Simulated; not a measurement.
Records of electronic-structure calculations.

## SiS2 (I-42d): phonons and vibrational spectra

It takes space group I-42d (No. 122, tetragonal). Conventional cell: a = 5.291 Å, b = 5.291 Å, c = 8.697 Å, α = 90.00°, β = 90.00°, γ = 90.00°. Si has 4 S at 2.13 Å nearest. Nearest to S lie 2 Si at 2.13 Å. Farther neighbours and most contacts between anions are not listed.

```xyz
6
Lattice="-2.6454 2.6454 4.3487 2.6454 -2.6454 4.3487 2.6454 2.6454 -4.3487" Properties=species:S:1:pos:R:3 pbc="T T T"
Si    0.0000    0.0000    0.0000
Si    0.0000    2.6454    2.1743
S     1.2707    1.3227    1.0872
S    -1.3227    1.3748    3.2615
S     1.3748    1.3227    5.4358
S     3.9682    1.2707   -1.0872
```

| Quantity | Value |
| --- | --- |
| method | DFT PBEsol+D3(BJ), scalar-relativistic, plane waves, PAW |
| program | unnamed code |
| settings of one run | cutoff 420 eV, 8×8×8 k-mesh, fixed occupations |
| cost | 1 run, 20 min in all on 4 threads of Arm Neoverse N1, shared host (the runs of this entry) |
| notes | In the phonons the program treats the change of the C6 weights of the dispersion term with coordination only in part. With the macroscopic field of the longitudinal modes the top of the zone-centre spectrum lies at 579 cm⁻¹, against 552 cm⁻¹ without it. Averaged over orientations, the strongest Raman line at 532 nm and 300 K is at 327 cm⁻¹, among the modes without the field; their longitudinal partners can be Raman active too. These are harmonic frequencies at zero temperature: anharmonic shifts, linewidths and thermal expansion are left out. |
| space group (within 0.01 Å) | I-42d |
| volume per atom | 20.3 Å³ |
| gap on the k-mesh | 2.53 eV |
| highest optical mode at the zone centre (no LO-TO term) | 552 cm⁻¹ |
| top of the zone-centre spectrum with the field | 579 cm⁻¹ |
| lowest optical zone-centre mode | 126 cm⁻¹ |
| mean high-frequency dielectric constant | 5.92 |
| mean static dielectric constant | 8.35 |
| largest Born charge (third of the trace) | 2.96 e |
| imaginary modes at Γ (the only wavevector solved) | none |

The structure is stable against zone-centre distortions, since no mode there is imaginary; other wavevectors were not solved, so zone-boundary instabilities are untested. Without the field, the optical modes at Γ span 126 to 552 cm⁻¹.

[Logs are printed without paths, hosts, clocks, repeated set-up lines and the standing remarks that a program may print on its own settings, such as how far it seeks lower states.]

[Hosts, paths, dates, database ids (printed as entryN), source tags and the programs' standing remarks are cut or masked in the printed files.]
